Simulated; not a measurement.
# V_Li in LiF (Fm-3m): charge-transition levels and formation energies

Wanted: the transition levels of a vacancy in LiF (Fm-3m), from a cell of 54 host atoms with 1 Li taken out.

Calculated with an electronic-structure code; place-levels on PBEsol runs: charge-transition levels and formation energies with image-charge correction and potential alignment at the atomic sites; PAW set soft_1.

## (1) The starting structure

The cell holds 53 atoms: 26 Li and 27 F. Its edges and angles: a = 8.499 Å, b = 8.499 Å, c = 8.499 Å, α = 60.0°, β = 60.0°, γ = 60.0°. It derives from LiF (space group Fm-3m). Nearest the centre at fractional (0.667, 0.667, 0.333): F28 at 2.00 Å, F32 at 2.00 Å, F44 at 2.00 Å, F34 at 2.00 Å, F46 at 2.00 Å, F50 at 2.00 Å, Li13 at 2.83 Å, Li9 at 2.83 Å.

Known beforehand: the electronic dielectric constant, 2.09, and the static one, 9.46, from a response run on this crystal (DFPT, PBEsol) at that run's own cell.

The cell's shortest repeat is 8.5 Å.

## (2) The runs of each charge state

A transition level is the Fermi level at which two charge states cost the same, so each charge needs its own total energy, at its own relaxed structure.

Random displacements of about 0.05 Å break the site symmetry at the start, so that the relaxation can reach a distorted minimum if there is one. Forces are taken at one point at (¼, ¼, ¼). The cell holds 1 electron more than the neutral one, with a uniform background that keeps it neutral on the whole.

The sampling was tested on the host first: at the k-points planned (1x1x1 shifted 0.25 0.25 0.25) its energy lies 0.006 eV an atom from the dense-mesh value, under the bound of 0.02 eV set for this test; that bounds the host's error, not the defect's.

One state's input; the others differ in charge, spin, start and seed, and in occupations where the table says so.

qm1.relax/input.yaml reads:

```yaml
crystal:
  lattice:
    - [0.0, 6.00988155, 6.00988155]
    - [6.00988155, 0.0, 6.00988155]
    - [6.00988155, 6.00988155, 0.0]
  atoms:
    - { symbol: Li, position: [0.0, 0.0, 0.0] }
    - { symbol: F, position: [0.16666667, 0.16666667, 0.16666667] }
[... 6 atom lines left out ...]
    - { symbol: Li, position: [0.0, 0.33333333, 0.33333333] }
[... 3 atom lines left out ...]
    - { symbol: Li, position: [0.0, 0.66666667, 0.0] }
[... 1 atom line left out ...]
    - { symbol: Li, position: [0.0, 0.66666667, 0.33333333] }
[... 5 atom lines left out ...]
    - { symbol: Li, position: [0.33333333, 0.0, 0.33333333] }
[... 6 atom lines left out ...]
    - { symbol: F, position: [0.5, 0.5, 0.5] }
[... 3 atom lines left out ...]
    - { symbol: F, position: [0.5, 0.83333333, 0.16666667] }
    - { symbol: Li, position: [0.33333333, 0.66666667, 0.33333333] }
    - { symbol: F, position: [0.5, 0.83333333, 0.5] }
    - { symbol: Li, position: [0.33333333, 0.66666667, 0.66666667] }
[... 1 atom line left out ...]
    - { symbol: Li, position: [0.66666667, 0.0, 0.0] }
[... 1 atom line left out ...]
    - { symbol: Li, position: [0.66666667, 0.0, 0.33333333] }
    - { symbol: F, position: [0.83333333, 0.16666667, 0.5] }
[... 3 atom lines left out ...]
    - { symbol: F, position: [0.83333333, 0.5, 0.16666667] }
    - { symbol: Li, position: [0.66666667, 0.33333333, 0.33333333] }
    - { symbol: F, position: [0.83333333, 0.5, 0.5] }
    - { symbol: Li, position: [0.66666667, 0.33333333, 0.66666667] }
[... 1 atom line left out ...]
    - { symbol: Li, position: [0.66666667, 0.66666667, 0.0] }
    - { symbol: F, position: [0.83333333, 0.83333333, 0.16666667] }
[... 1 atom line left out ...]
    - { symbol: Li, position: [0.66666667, 0.66666667, 0.66666667] }
    - { symbol: F, position: [0.83333333, 0.83333333, 0.83333333] }
  host:
    repeats: [3, 3, 3]
    atoms:
      - { symbol: Li, position: [0.0, 0.0, 0.0] }
      - { symbol: F, position: [0.5, 0.5, 0.5] }
total_charge: -1
basis:
  ecutwfc: 420
  xc_grid: 2
hamiltonian:
  xc: pbesol
  pseudopotentials: { kind: paw, paw: { folder: soft_1 }, xc_functional: pbe }
kpoints:
  mp_grid: { grid: [1, 1, 1], shift: [0.25, 0.25, 0.25] }
scf:
  occupations: { method: fixed }
  max_iter: 80
output:
  forces: true
  charged_corrections:
    epsilon: 2.09
    static_epsilon: 9.46
    defect_position: [0.666667, 0.666667, 0.333333]
relax:
  f_tol: 0.02
  max_steps: 80
  random_displacement: { amplitude: 0.05, seed: 2249 }
checkpoint:
  write: "../qm1.relax.run"
  compress: false
  write_wavefunctions: true
  write_every: 100000
```

The run is started by

```bash
$ dft run input.yaml --threads 4 --pin off --max-ram 7536MiB --backend cpu --events-out ev --progress --plain --runs-dir out
```

The relaxed structure is kept and the sampling changed to a 2×2×2 shifted mesh.

The run of this state that the levels use, under PBEsol:

qm1.point/input.yaml reads:

```yaml
crystal:
  checkpoint: "../qm1.relax.run"
  host: checkpoint
total_charge: -1
basis:
  ecutwfc: 420
  xc_grid: 2
hamiltonian:
  xc: pbesol
  pseudopotentials: { kind: paw, paw: { folder: soft_1 }, xc_functional: pbe }
kpoints:
  mp_grid: { grid: [2, 2, 2], shift: [0.5, 0.5, 0.5] }
scf:
  occupations: { method: fermi_dirac, width: 0.01 }
  max_iter: 80
output:
  forces: true
  eigenvalues: true
  charged_corrections:
    epsilon: 2.09
    static_epsilon: 9.46
    defect_position: [0.666667, 0.666667, 0.333333]
  eigenstates: { localisation: true }
  populations: true
  band_densities: [{ bands: [v1, v1] }, { bands: [c1, c1] }]
  write_density: true
  write_potential: true
  volumetric_format: npy
checkpoint:
  read: "../qm1.relax.run"
  write: "../qm1.point.run"
  compress: false
  write_wavefunctions: false
  write_every: 100000
```

Relaxations under PBEsol at one point at (¼, ¼, ¼); times on 4 threads of Arm Neoverse V1, shared host:

| charge | moment (μB) | occupations | outcome | steps | largest displacement against the far atoms (Å) | time |
| --- | --- | --- | --- | --- | --- | --- |
| −1 | 0 | fixed | converged | 4 | 0.11 | 24 s |
| 0 | 1 | fixed | not converged | - | - | 47 s |
| 0 | 1 | fermi-dirac | converged | 6 | 0.10 | 86 s |
| +1 | 0 | fixed | not converged | - | - | 21 s |
| +1 | 0 | fermi-dirac | converged | 5 | 0.11 | 31 s |
| +1 | 2 | fixed | converged | 5 | 0.10 | 73 s |

Single points under PBEsol at a 2×2×2 shifted mesh; times on 4 threads of Arm Neoverse V1, shared host:

| charge | moment (μB) | occupations | outcome | time |
| --- | --- | --- | --- | --- |
| −1 | 0 | fermi-dirac | converged | 30 s |
| 0 | 1 | fermi-dirac | converged | 94 s |
| +1 | 0 | fermi-dirac | converged | 30 s |
| +1 | 2 | fermi-dirac | converged | 87 s |

Distances (Å) from the ideal centre to the nearest atoms after relaxation with PBEsol:

| charge | moment (μB) | 1. | 2. | 3. | 4. | 5. | 6. |
| --- | --- | --- | --- | --- | --- | --- | --- |
| −1 | 0 | F 2.11 | F 2.11 | F 2.11 | F 2.11 | F 2.11 | F 2.11 |
| 0 | 1 | F 2.10 | F 2.10 | F 2.10 | F 2.11 | F 2.11 | F 2.11 |
| +1 | 0 | F 2.09 | F 2.10 | F 2.10 | F 2.11 | F 2.12 | F 2.12 |
| +1 | 2 | F 2.11 | F 2.11 | F 2.11 | F 2.11 | F 2.11 | F 2.11 |

## (3) Levels against the band edges, PBEsol

A charged cell interacts with its images and the background, and its potential has another zero than the host's. place-levels removes the first by a point-charge model, screened by the static dielectric constant since the ions have relaxed around the charge, and the second by comparing potentials at atoms far from the defect.

The host is a run of the defect-free crystal in the same cutoffs, grids and k-points, so that basis and sampling errors cancel in part in the differences. The host is run in a cell of 2 atoms on a matching mesh. Its band edges are searched through the zone by a band path, so the gap is smaller than, or equal to, that on the mesh. Chemical potentials are energies per atom of Li (bcc), run with the same functional and cutoff.

levels.point.yaml reads:

```yaml
host:
  run: host.point.run
states: [qm1.point.run, q0_M1.point.run, qp1.point.run, qp1_M2.point.run]
geometry_from:
  qm1.point.run: qm1.relax.run
  q0_M1.point.run: q0_M1.relax_smeared.run
  qp1.point.run: qp1.relax_smeared.run
  qp1_M2.point.run: qp1_M2.relax.run
chemical_potentials:
  Li:
    energy: -202.997011
    dataset: <sha256 of the dataset>
epsilon: 2.09
static_epsilon: 9.46
vertical:
  - { from: qm1.point.run, to: qm1.point_neutral.run }
  - { from: qp1.point.run, to: qp1.point_neutral.run }
  - { from: qp1_M2.point.run, to: qp1_M2.point_neutral.run }
```

The run is started by

```bash
$ dft place-levels levels.point.yaml -- --threads 4 --pin off --max-ram 7536MiB
```

Numbers of over 12 decimals in the logs are rounded to 6 here.

The program printed:

```text
[... repeated set-up lines and file paths are left out, and long positions are rounded to six places ...]
(+1/0) 0.000 eV above the valence edge (-0.114 eV without the band-filling correction), 9.057 eV under the conduction edge
(0/-1) 0.342 eV above the valence edge, 8.715 eV under the conduction edge
formation energy of charge +1: +6.782 eV with the Fermi level at the valence edge
formation energy of charge 0: +6.782 eV with the Fermi level at the valence edge
formation energy of charge -1: +7.124 eV with the Fermi level at the valence edge
vertical -1 to 0: no energy, since no alignment is typed
  the change from vertical[0].from (qm1.point.run) to vertical[0].to (qm1.point_neutral.run): by its potential at epsilon 2.09 it stands at 0.667 0.667 0.333, with an rms radius of about 4.3 Å (2.5 2.5 2.5 Å across the planes of the cell's vectors); [...]
vertical +1 to 0: no energy, since no alignment is typed
  the change from vertical[1].from (qp1.point.run) to vertical[1].to (qp1.point_neutral.run): by its potential at epsilon 2.09 it stands at 0.668 0.665 0.330, with an rms radius of about 5.4 Å (3.1 3.1 3.1 Å across the planes of the cell's vectors); [...]
vertical +1 to 0: no energy, since no alignment is typed
  the change from vertical[2].from (qp1_M2.point.run) to vertical[2].to (qp1_M2.point_neutral.run): by its potential at epsilon 2.09 it stands at 0.668 0.666 0.333, with an rms radius of about 4.6 Å (2.7 2.7 2.7 Å across the planes of the cell's vectors); [...]
  edges by pbesol, gap 9.057 eV; the host is sampled to repeats of 17.00 Å
  the defect's cells are sampled to repeats of 17.00 Å, like sampling
  charge +1: -26968.2579 eV with its correction of -0.128 eV, at epsilon 9.46, aligned at sites: -0.4180 eV, mean over 21 atomic sites at or beyond 4.25 Å from the defect at [0.6667, 0.6667, 0.3333], with +0.000000 for the charge's moments and without [...]
  states[3] (qp1_M2.point.run): levels filled in part (TS 0.009 eV): its energy is of no whole electron's
  charge 0: +0.000 eV for its dipole among its images, +0.000 omitted
  states[1] (q0_M1.point.run): levels filled in part (TS 0.007 eV): its energy is of no whole electron's
  charge -1: -26966.0363 eV with its correction of +0.438 eV, at epsilon 9.46, aligned at sites: -0.1474 eV, mean over 21 atomic sites at or beyond 4.25 Å from the defect at [0.6667, 0.6667, 0.3333], with +0.000000 for the charge's moments and without [...]
  charge +1: states[2] (qp1.point.run) stands 0.035 eV higher, with a moment of 0.00 μB against 2.00
  states[2] (qp1.point.run): levels filled in part (TS 0.017 eV): its energy is of no whole electron's
  of states[3] (qp1_M2.point.run): it parts from the run at its places by a charge that spreads by about 2.7 Å along one vector (1.2 Å or more is wide), by its potential at epsilon 2.09, taken for that of held ions (one typed too small widens it), where the [...]
  of states[1] (q0_M1.point.run): its alignment with the host at atomic sites is doubtful: the cell is too small to show whether the defect's potential has decayed: take a larger one
  of states[0] (qm1.point.run): it parts from the run at its places by a charge that spreads by about 2.5 Å along one vector (1.2 Å or more is wide), by its potential at epsilon 2.09, taken for that of held ions (one typed too small widens it), where the cell [...]
  of states[2] (qp1.point.run): it parts from the run at its places by a charge that spreads by about 3.1 Å along one vector (1.2 Å or more is wide), by its potential at epsilon 2.09, taken for that of held ions (one typed too small widens it), where the cell [...]
  of vertical[0].from (qm1.point.run): it parts from the run at its places by a charge that spreads by about 2.5 Å along one vector (1.2 Å or more is wide), by its potential at epsilon 2.09, taken for that of held ions (one typed too small widens it), where [...]
  vertical[0].to (qm1.point_neutral.run): levels filled in part (TS 0.007 eV): its energy is of no whole electron's
  vertical[1].from (qp1.point.run): levels filled in part (TS 0.017 eV): its energy is of no whole electron's
  of vertical[1].from (qp1.point.run): it parts from the run at its places by a charge that spreads by about 3.1 Å along one vector (1.2 Å or more is wide), by its potential at epsilon 2.09, taken for that of held ions (one typed too small widens it), where [...]
  vertical[1].to (qp1.point_neutral.run): levels filled in part (TS 0.007 eV): its energy is of no whole electron's
  vertical[2].from (qp1_M2.point.run): levels filled in part (TS 0.009 eV): its energy is of no whole electron's
  of vertical[2].from (qp1_M2.point.run): it parts from the run at its places by a charge that spreads by about 2.7 Å along one vector (1.2 Å or more is wide), by its potential at epsilon 2.09, taken for that of held ions (one typed too small widens it), [...]
  vertical[2].to (qp1_M2.point_neutral.run): levels filled in part (TS 0.007 eV): its energy is of no whole electron's
```

It took 0.52 s on 4 threads of Arm Neoverse V1, shared host.

Under PBEsol the gap is 9.06 eV, (+1/0) 0.00 (with band filling), (0/−1) 0.34 eV.

Levels between the charges placed, in eV above the valence top:

|  | gap (eV) | (+1/0) | (0/−1) |
| --- | --- | --- | --- |
| PBEsol | 9.06 | 0.00 | 0.34 |

Corrections by state:

| charge | moment (μB) | image terms and alignment (eV) | band filling (eV) | ε used | over the lowest of its charge, as the program ranks them, band filling apart (eV) |
| --- | --- | --- | --- | --- | --- |
| +1 | 2.0 | -0.128 | -0.114 | 9.46 | 0.000 |
| 0 | 1.0 | 0.000 | - | - | 0.000 |
| −1 | 0.0 | 0.438 | - | 9.46 | 0.000 |
| +1 | 0.0 | -0.144 | - | 9.46 | 0.035 |

The charged structures listed were also run neutral, and place-levels reads from each pair, by the potential or the spins, how wide the charge is by which they differ; that can be the carrier of either run.

| charge | rms radius (Å) | spread where it is widest against the cell (Å) | wide from (Å) | reading |
| --- | --- | --- | --- | --- |
| +1 | 4.6 | 2.68 | 1.20 | wide |
| −1 | 4.3 | 2.48 | 1.20 | wide |

The neutral runs of these pairs need not share the spin of the lowest neutral state, and very wide values only mean spread over the cell.

From the program's caveats on the states, each cut to its opening words:

- charge +1 (2 μB): it parts from the run at its places by a charge that spreads by about 2.7 Å along one vector (1.2 Å or more is wide), by its potential at epsilon 2.09, taken [...]
- charge +1 (2 μB): a band-filling correction moves a carrier to the host's band edge, which changes its energy by -0.114 eV
- charge +1 (2 μB), 0 (1 μB), −1, +1: its alignment with the host at atomic sites is doubtful: the cell is too small to show whether the defect's potential has decayed: take a larger one
- charge −1: it parts from the run at its places by a charge that spreads by about 2.5 Å along one vector (1.2 Å or more is wide), by its potential at epsilon 2.09, taken [...]
- charge +1: it parts from the run at its places by a charge that spreads by about 3.1 Å along one vector (1.2 Å or more is wide), by its potential at epsilon 2.09, taken [...]

(Part 1 of 2 ends here.)

[Logs are printed without paths, hosts, clocks, repeated set-up lines and the standing remarks that a program may print on its own settings, such as how far it seeks lower states.]

[Hosts, paths, dates, database ids (printed as entryN), source tags and the programs' standing remarks are cut or masked in the printed files.]

[Where a table of states has a column of steps, it counts the stored structures, which are thinned; the runs took as many ionic steps or more.]

[A defect's name tells the site on which it was built; relaxed atoms can leave that site.]

[For some hosts the program warned that the k-mesh of the response run may be too coarse for force constants and the static dielectric constant; such warnings are not shown here.]
